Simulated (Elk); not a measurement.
## SrCl2: what the settings do to the optical spectrum

Aim: to see which settings the spectrum of SrCl2 depends on, and what each costs.

Method: DFT, LDA, all-electron APW+lo, Dirac cores, scalar-relativistic bands, independent-particle optical response without local fields, in Elk 11.2.3 (patched build).

Report form: the programs' logs are mostly left out.

## (1) Set-up

The structure is cubic, space group Fm-3m (No. 225). Conventional cell: a = 6.977 Å, b = 6.977 Å, c = 6.977 Å, α = 90.00°, β = 90.00°, γ = 90.00°. Nearest to Sr lie 8 Cl at 3.02 Å. Nearest to Cl lie 4 Sr at 3.02 Å. Farther neighbours and most contacts between anions are not listed.

## (2) Ground state

The self-consistent density comes first; it also tells whether there is a gap, which decides the occupations and the need for a Drude term.

This step: DFT, LDA, all-electron APW+lo, Dirac cores, scalar-relativistic bands, ground state (Elk 11.2.3 (patched build)).

Contents of elk.in:

```
tasks
  0
  120

xctype
  3

nempty
  9

lorbcnd
  .true.

rgkmax
  7.0

swidth
  0.0018375

maxscl
  100

epsengy
  1e-05

sppath
  './'

avec
  0.000000000000 6.592026126838 6.592026126838
  6.592026126838 0.000000000000 6.592026126838
  6.592026126838 6.592026126838 0.000000000000

atoms
  2
  'Sr.in'
  1
  0.000000000000 0.000000000000 0.000000000000   0.000 0.000 0.000
  'Cl.in'
  2
  0.750000000000 0.750000000000 0.750000000000   0.000 0.000 0.000
  0.250000000000 0.250000000000 0.250000000000   0.000 0.000 0.000

ngridk
  6 6 6
```

Run with:

```
$ OMP_NUM_THREADS=4 elk
```

Wall time 9.8 s (4 threads of Arm Neoverse N1, shared host); peak memory 0.1 GiB; 29 s of CPU time.

Read-outs, printed or worked out from the files:

| Item | Value |
| --- | --- |
| total energy | -4097 Ha |
| Fermi energy | 1.863 eV |
| DOS at the Fermi level | 2.00e-9 states/eV/cell |
| gap on the k-mesh | 4.890 eV |
| direct gap on the mesh | 5.188 eV |

There is a gap, 4.89 eV on this mesh (points off the mesh can give less), so no carriers' term is needed.

## (3) Independent particles

With the density converged, the vertical transitions are summed over the zone.

This step: DFT, LDA, all-electron APW+lo, Dirac cores, scalar-relativistic bands, independent-particle optical response without local fields (Elk 11.2.3 (patched build)).

Edit elk.in of step 2 so:

```diff
@@ -1,4 +1,6 @@
 tasks
-  0
-  120
+  121
+
+optcomp
+  1 1
 
@@ -17,9 +19,7 @@
 swidth
-  0.0018375
+  0.0055124
 
-maxscl
-  100
-
-epsengy
-  1e-05
+wplot
+  400 100 0
+  0.0 0.58799
```

Run with:

```
$ OMP_NUM_THREADS=4 elk
```

Wall time 0.73 s (4 threads); peak memory 0.04 GiB.

This step gave:

```
electronic dielectric constant ε∞, mean over x, y and z (by symmetry where fewer were run) : 3.215
```

The Im ε, E ∥ x has structure finer than the step of the table below, so its rows give means over 0.5 eV, whole bins alone (the curve runs from 0 to 16.0 eV). Peaks (eV: height): 7.44: 8.37, 9.40: 4.18.

Sum at mesh points, not converged in k; values under the direct gap are tails of Lorentzian lines. Table of Im ε, E ∥ x by photon energy; means over each step:

| photon energy (eV) | Im ε, E ∥ x |
| --- | --- |
| 0.5 | 0.00433 |
| 1.0 | 0.00889 |
| 1.5 | 0.0139 |
| 2.0 | 0.0198 |
| 2.5 | 0.0270 |
| 3.0 | 0.0362 |
| 3.5 | 0.0491 |
| 4.0 | 0.0685 |
| 4.5 | 0.104 |
| 5.0 | 0.226 |
| 5.5 | 0.451 |
| 6.0 | 1.42 |
| 6.5 | 2.17 |
| 7.0 | 4.42 |
| 7.5 | 7.25 |
| 8.0 | 5.18 |
| 8.5 | 4.13 |
| 9.0 | 3.26 |
| 9.5 | 3.70 |
| 10.0 | 3.16 |
| 10.5 | 2.14 |
| 11.0 | 1.99 |
| 11.5 | 1.94 |
| 12.0 | 1.78 |
| 12.5 | 2.05 |
| 13.0 | 1.78 |
| 13.5 | 1.35 |
| 14.0 | 1.36 |
| 14.5 | 1.54 |
| 15.0 | 1.35 |
| 15.5 | 1.20 |

## (4) RPA with local fields

Local fields let the induced charge screen the field inside the cell, which as a rule lowers ε, most along directions where the density is uneven.

This step: DFT, LDA, all-electron APW+lo, Dirac cores, scalar-relativistic bands, RPA, optical limit (Elk 11.2.3 (patched build)).

Edit elk.in of step 3 so:

```diff
@@ -1,3 +1,9 @@
 tasks
-  121
+  320
+
+fxctype
+  1
+
+gmaxrf
+  2.0
```

Run with:

```
$ OMP_NUM_THREADS=4 elk
```

Run time: 2.2 min. Hardware: 4 threads; peak memory 0.15 GiB; 8.3 min of CPU time.

Read-outs, printed or worked out from the files:

| Quantity | Value |
| --- | --- |
| electronic dielectric constant ε∞, mean over x, y and z (by symmetry where fewer were run) | 2.790 |

The runs together. Im ε against photon energy; read off at these points:

| photon energy (eV) | base run | RPA with local fields |
| --- | --- | --- |
| 0.00 | 0 | - |
| 0.50 | 0.00432 | 0.00333 |
| 1.00 | 0.00887 | 0.00684 |
| 1.50 | 0.0139 | 0.0107 |
| 2.00 | 0.0197 | 0.0152 |
| 2.50 | 0.0269 | 0.0207 |
| 3.00 | 0.0361 | 0.0278 |
| 3.50 | 0.0488 | 0.0377 |
| 4.00 | 0.0680 | 0.0527 |
| 4.50 | 0.102 | 0.0797 |
| 5.00 | 0.202 | 0.167 |
| 5.50 | 0.382 | 0.315 |
| 6.00 | 1.68 | 1.49 |
| 6.50 | 2.44 | 1.76 |
| 7.00 | 4.89 | 3.43 |
| 7.50 | 8.10 | 5.84 |
| 8.00 | 5.24 | 3.97 |
| 8.50 | 4.25 | 3.75 |
| 9.00 | 3.10 | 2.26 |
| 9.40 | 4.18 | 3.11 |
| 9.50 | 3.80 | 3.08 |
| 10.00 | 3.40 | 2.84 |
| 10.50 | 2.11 | 1.93 |
| 11.00 | 1.86 | 1.43 |
| 11.16 | 2.38 | 1.72 |
| 11.50 | 1.94 | 1.57 |
| 12.00 | 1.76 | 1.30 |
| 12.50 | 2.15 | 1.37 |
| 13.00 | 1.61 | 1.21 |
| 13.50 | 1.29 | 1.13 |
| 14.00 | 1.43 | 0.979 |
| 14.50 | 1.57 | 0.993 |
| 15.00 | 1.30 | 0.955 |
| 15.50 | 1.20 | 1.02 |

ε∞ goes from 3.21 to 2.79, at 14 times the base run's time with the bands' step included (this step alone took 2.2 min, against 0.73 s).

## (5) Bootstrap kernel

A long-range kernel whose strength is iterated with ε.

This step: DFT, LDA, all-electron APW+lo, Dirac cores, scalar-relativistic bands, linear-response TDDFT with the bootstrap kernel, optical limit (Elk 11.2.3 (patched build)).

Edit elk.in of step 4 so:

```diff
@@ -4,3 +4,3 @@
 fxctype
-  1
+  210
```

Run with:

```
$ OMP_NUM_THREADS=4 elk
```

Elapsed: 2.3 min, on 4 threads; peak memory 0.16 GiB; 8.4 min of CPU time.

This step gave:

* electronic dielectric constant ε∞, mean over x, y and z (by symmetry where fewer were run): 3.251

The Im ε has structure finer than the step of the table below, so its rows give means over 0.5 eV, whole bins alone (the curve runs from 0.0400 to 16.0 eV). Peaks (eV: height): RPA with local fields 7.48: 5.86, 9.44: 3.16; bootstrap kernel 5.92: 4.19, 6.92: 8.67, 7.28: 8.29.

The runs together. The Im ε by photon energy; means over each step:

| photon energy (eV) | RPA with local fields | bootstrap kernel |
| --- | --- | --- |
| 0.5 | 0.00334 | 0.00532 |
| 1.0 | 0.00685 | 0.0110 |
| 1.5 | 0.0107 | 0.0173 |
| 2.0 | 0.0152 | 0.0249 |
| 2.5 | 0.0208 | 0.0346 |
| 3.0 | 0.0279 | 0.0478 |
| 3.5 | 0.0379 | 0.0672 |
| 4.0 | 0.0531 | 0.0992 |
| 4.5 | 0.0813 | 0.164 |
| 5.0 | 0.190 | 0.444 |
| 5.5 | 0.377 | 1.07 |
| 6.0 | 1.22 | 3.43 |
| 6.5 | 1.58 | 4.73 |
| 7.0 | 3.00 | 7.58 |
| 7.5 | 5.18 | 5.99 |
| 8.0 | 4.06 | 3.60 |
| 8.5 | 3.57 | 2.82 |
| 9.0 | 2.46 | 2.27 |
| 9.5 | 2.85 | 2.42 |
| 10.0 | 2.64 | 2.17 |
| 10.5 | 1.99 | 1.56 |
| 11.0 | 1.59 | 1.37 |
| 11.5 | 1.55 | 1.33 |
| 12.0 | 1.26 | 1.13 |
| 12.5 | 1.32 | 1.27 |
| 13.0 | 1.34 | 1.24 |
| 13.5 | 1.15 | 0.999 |
| 14.0 | 0.917 | 0.877 |
| 14.5 | 0.989 | 0.971 |
| 15.0 | 0.991 | 0.973 |
| 15.5 | 0.991 | 1.00 |

Against “RPA with local fields”: ε∞ goes from 2.79 to 3.25, at about the same cost with the bands' step included (this step alone took 2.3 min, against 2.2 min).

## (6) Ground state with PBE

The potential changes, so the ground state is converged anew from the last density.

This step: DFT, PBE, all-electron APW+lo, Dirac cores, scalar-relativistic bands, ground state (Elk 11.2.3 (patched build)).

Edit elk.in of step 5 so:

```diff
@@ -1,15 +1,7 @@
 tasks
-  320
-
-fxctype
-  210
-
-gmaxrf
-  2.0
-
-optcomp
-  1 1
+  1
+  120
 
 xctype
-  3
+  20
 
@@ -25,7 +17,9 @@
 swidth
-  0.0055124
+  0.0018375
 
-wplot
-  400 100 0
-  0.0 0.58799
+maxscl
+  100
+
+epsengy
+  1e-05
```

Run with:

```
$ OMP_NUM_THREADS=4 elk
```

Elapsed: 12 s, on 4 threads; peak memory 0.12 GiB.

This step gave:

- total energy: -4103 Ha
- Fermi energy: 2.082 eV
- gap on the k-mesh: 5.373 eV
- direct gap on the mesh: 5.564 eV

With PBE the gap on the mesh is 5.37 eV, against 4.89 eV in the first ground state.

## (7) Functional PBE

The cell stays as it is, so only the potential changes with the functional.

This step: DFT, PBE, all-electron APW+lo, Dirac cores, scalar-relativistic bands, independent-particle optical response without local fields (Elk 11.2.3 (patched build)).

Edit elk.in of step 6 so:

```diff
@@ -1,4 +1,6 @@
 tasks
-  1
-  120
+  121
+
+optcomp
+  1 1
 
@@ -17,9 +19,7 @@
 swidth
-  0.0018375
+  0.0055124
 
-maxscl
-  100
-
-epsengy
-  1e-05
+wplot
+  400 100 0
+  0.0 0.58799
```

Run with:

```
$ OMP_NUM_THREADS=4 elk
```

Wall time 0.84 s (4 threads); peak memory 0.04 GiB.

Read-outs, printed or worked out from the files:

```
electronic dielectric constant ε∞, mean over x, y and z (by symmetry where fewer were run) : 3.056
```

The Im ε has structure finer than the step of the table below, so its rows give means over 0.5 eV, whole bins alone (the curve runs from 0 to 16.0 eV). Peaks (eV: height): base run 7.44: 8.37, 9.40: 4.18; functional PBE 7.76: 7.90, 9.64: 4.16.

The runs together. The Im ε by photon energy; means over each step:

| photon energy (eV) | base run | functional PBE |
| --- | --- | --- |
| 0.5 | 0.00433 | 0.00364 |
| 1.0 | 0.00889 | 0.00745 |
| 1.5 | 0.0139 | 0.0116 |
| 2.0 | 0.0198 | 0.0164 |
| 2.5 | 0.0270 | 0.0221 |
| 3.0 | 0.0362 | 0.0293 |
| 3.5 | 0.0491 | 0.0387 |
| 4.0 | 0.0685 | 0.0521 |
| 4.5 | 0.104 | 0.0728 |
| 5.0 | 0.226 | 0.111 |
| 5.5 | 0.451 | 0.240 |
| 6.0 | 1.42 | 0.546 |
| 6.5 | 2.17 | 1.56 |
| 7.0 | 4.42 | 2.58 |
| 7.5 | 7.25 | 5.87 |
| 8.0 | 5.18 | 6.10 |
| 8.5 | 4.13 | 4.81 |
| 9.0 | 3.26 | 3.17 |
| 9.5 | 3.70 | 3.76 |
| 10.0 | 3.16 | 3.37 |
| 10.5 | 2.14 | 2.20 |
| 11.0 | 1.99 | 1.76 |
| 11.5 | 1.94 | 2.09 |
| 12.0 | 1.78 | 1.89 |
| 12.5 | 2.05 | 1.89 |
| 13.0 | 1.78 | 1.95 |
| 13.5 | 1.35 | 1.69 |
| 14.0 | 1.36 | 1.31 |
| 14.5 | 1.54 | 1.48 |
| 15.0 | 1.35 | 1.50 |
| 15.5 | 1.20 | 1.34 |

ε∞ goes from 3.21 to 3.06, at 1.3 times the base run's time with the bands' step included (this step alone took 0.84 s, against 0.73 s).

## (8) Ground state with TB-mBJ

This step: DFT, mBJ, all-electron APW+lo, Dirac cores, scalar-relativistic bands, ground state (Elk 11.2.3 (patched build)).

Edit elk.in of step 7 so:

```diff
@@ -1,9 +1,10 @@
 tasks
-  121
-
-optcomp
-  1 1
+  1
+  120
 
 xctype
-  20
+  100 208 12
+
+metagga
+  .true.
 
@@ -19,7 +20,9 @@
 swidth
-  0.0055124
+  0.0018375
 
-wplot
-  400 100 0
-  0.0 0.58799
+maxscl
+  100
+
+epsengy
+  1e-05
```

Run with:

```
$ OMP_NUM_THREADS=4 elk
```

The job ended after 65 s (4 threads; peak memory 0.24 GiB).

Read-outs, printed or worked out from the files:

* Fermi energy: 2.447 eV
* gap on the k-mesh: 7.511 eV
* direct gap on the mesh: 7.511 eV

With TB-mBJ the gap on the mesh is 7.51 eV, against 4.89 eV in the first ground state.

## (9) Functional TB-mBJ

TB-mBJ opens gaps towards measured values at semilocal cost, and tends to narrow the bands.

This step: DFT, mBJ, all-electron APW+lo, Dirac cores, scalar-relativistic bands, independent-particle optical response without local fields (Elk 11.2.3 (patched build)).

Edit elk.in of step 8 so:

```diff
@@ -1,4 +1,6 @@
 tasks
-  1
-  120
+  121
+
+optcomp
+  1 1
 
@@ -20,9 +22,7 @@
 swidth
-  0.0018375
+  0.0055124
 
-maxscl
-  100
-
-epsengy
-  1e-05
+wplot
+  400 100 0
+  0.0 0.58799
```

Run with:

```
$ OMP_NUM_THREADS=4 elk
```

Elapsed: 1 s, on 4 threads; peak memory 0.08 GiB; 3.6 s of CPU time.

Numbers from this step:

* electronic dielectric constant ε∞, mean over x, y and z (by symmetry where fewer were run): 2.521

TB-mBJ gaps from this build of Elk lie 0.1 to 0.25 eV off published all-electron values in test cases.

The Im ε has structure finer than the step of the table below, so its rows give means over 0.5 eV, whole bins alone (the curve runs from 0 to 16.0 eV). Peaks (eV: height): base run 7.44: 8.37, 9.40: 4.18; functional TB-mBJ 9.24: 5.77, 13.24: 2.48.

The runs together. Table of Im ε by photon energy; means over each step:

| photon energy (eV) | base run | functional TB-mBJ |
| --- | --- | --- |
| 0.5 | 0.00433 | 0.00180 |
| 1.0 | 0.00889 | 0.00365 |
| 1.5 | 0.0139 | 0.00562 |
| 2.0 | 0.0198 | 0.00777 |
| 2.5 | 0.0270 | 0.0102 |
| 3.0 | 0.0362 | 0.0130 |
| 3.5 | 0.0491 | 0.0163 |
| 4.0 | 0.0685 | 0.0204 |
| 4.5 | 0.104 | 0.0255 |
| 5.0 | 0.226 | 0.0324 |
| 5.5 | 0.451 | 0.0419 |
| 6.0 | 1.42 | 0.0559 |
| 6.5 | 2.17 | 0.0786 |
| 7.0 | 4.42 | 0.121 |
| 7.5 | 7.25 | 0.228 |
| 8.0 | 5.18 | 0.830 |
| 8.5 | 4.13 | 2.28 |
| 9.0 | 3.26 | 4.77 |
| 9.5 | 3.70 | 5.18 |
| 10.0 | 3.16 | 3.93 |
| 10.5 | 2.14 | 3.26 |
| 11.0 | 1.99 | 2.47 |
| 11.5 | 1.94 | 1.96 |
| 12.0 | 1.78 | 1.43 |
| 12.5 | 2.05 | 1.90 |
| 13.0 | 1.78 | 2.12 |
| 13.5 | 1.35 | 2.20 |
| 14.0 | 1.36 | 2.13 |
| 14.5 | 1.54 | 1.98 |
| 15.0 | 1.35 | 1.65 |
| 15.5 | 1.20 | 1.58 |

ε∞ goes from 3.21 to 2.52, at 6.2 times the base run's time with the bands' step included (this step alone took 1 s, against 0.73 s).

## (10) RPA with local fields, TB-mBJ

This step: DFT, mBJ, all-electron APW+lo, Dirac cores, scalar-relativistic bands, RPA, optical limit (Elk 11.2.3 (patched build)).

Edit elk.in of step 9 so:

```diff
@@ -1,3 +1,9 @@
 tasks
-  121
+  320
+
+fxctype
+  1
+
+gmaxrf
+  2.0
```

Run with:

```
$ OMP_NUM_THREADS=4 elk
```

Wall time 3.7 min (4 threads); peak memory 0.21 GiB; 14 min of CPU time.

Read-outs, printed or worked out from the files:

| Quantity | Value |
| --- | --- |
| electronic dielectric constant ε∞, mean over x, y and z (by symmetry where fewer were run) | 2.167 |

TB-mBJ gaps from this build of Elk lie 0.1 to 0.25 eV off published all-electron values in test cases.

The runs together. Im ε against photon energy; read off at these points:

| photon energy (eV) | functional TB-mBJ | RPA with local fields, TB-mBJ |
| --- | --- | --- |
| 0.00 | 0 | - |
| 0.50 | 0.00180 | 0.00126 |
| 1.00 | 0.00365 | 0.00256 |
| 1.50 | 0.00561 | 0.00393 |
| 2.00 | 0.00775 | 0.00542 |
| 2.50 | 0.0102 | 0.00709 |
| 3.00 | 0.0129 | 0.00902 |
| 3.50 | 0.0162 | 0.0113 |
| 4.00 | 0.0203 | 0.0141 |
| 4.50 | 0.0255 | 0.0176 |
| 5.00 | 0.0323 | 0.0222 |
| 5.50 | 0.0417 | 0.0286 |
| 6.00 | 0.0556 | 0.0379 |
| 6.50 | 0.0778 | 0.0527 |
| 7.00 | 0.119 | 0.0794 |
| 7.50 | 0.217 | 0.143 |
| 8.00 | 0.757 | 0.491 |
| 8.50 | 2.19 | 1.41 |
| 9.00 | 4.48 | 2.87 |
| 9.24 | 5.77 | 3.60 |
| 9.40 | 5.62 | 3.68 |
| 9.50 | 5.16 | 3.56 |
| 10.00 | 4.01 | 3.07 |
| 10.50 | 3.36 | 2.58 |
| 11.00 | 2.39 | 2.09 |
| 11.50 | 1.98 | 1.89 |
| 12.00 | 1.46 | 1.03 |
| 12.50 | 1.93 | 1.19 |
| 13.00 | 1.98 | 1.07 |
| 13.24 | 2.48 | 1.30 |
| 13.50 | 2.18 | 1.19 |
| 14.00 | 2.17 | 1.14 |
| 14.50 | 2.10 | 1.14 |
| 15.00 | 1.59 | 0.996 |
| 15.50 | 1.53 | 0.936 |

Against “functional TB-mBJ”: ε∞ goes from 2.52 to 2.17, at 4.4 times that run's time with the bands' step included (this step alone took 3.7 min, against 1 s).

## (11) Bootstrap kernel, TB-mBJ

This step: DFT, mBJ, all-electron APW+lo, Dirac cores, scalar-relativistic bands, linear-response TDDFT with the bootstrap kernel, optical limit (Elk 11.2.3 (patched build)).

Edit elk.in of step 10 so:

```diff
@@ -4,3 +4,3 @@
 fxctype
-  1
+  210
```

Run with:

```
$ OMP_NUM_THREADS=4 elk
```

Elapsed: 3.9 min, on 4 threads; peak memory 0.21 GiB; 15 min of CPU time.

Read-outs, printed or worked out from the files:

- electronic dielectric constant ε∞, mean over x, y and z (by symmetry where fewer were run): 2.531
- centre of weight of the strongest loss peak in the window: 12.51 eV

TB-mBJ gaps from this build of Elk lie 0.1 to 0.25 eV off published all-electron values in test cases.

[end of part 1 of 2]

[Machine, clock and banner lines and Python warnings are left out of the logs.]

[Logs are printed without paths, hosts, clocks, repeated set-up lines and the standing remarks that a program may print on its own settings, such as how far it seeks lower states.]

[Hosts, paths, dates, database ids (printed as entryN), source tags and the programs' standing remarks are cut or masked in the printed files.]
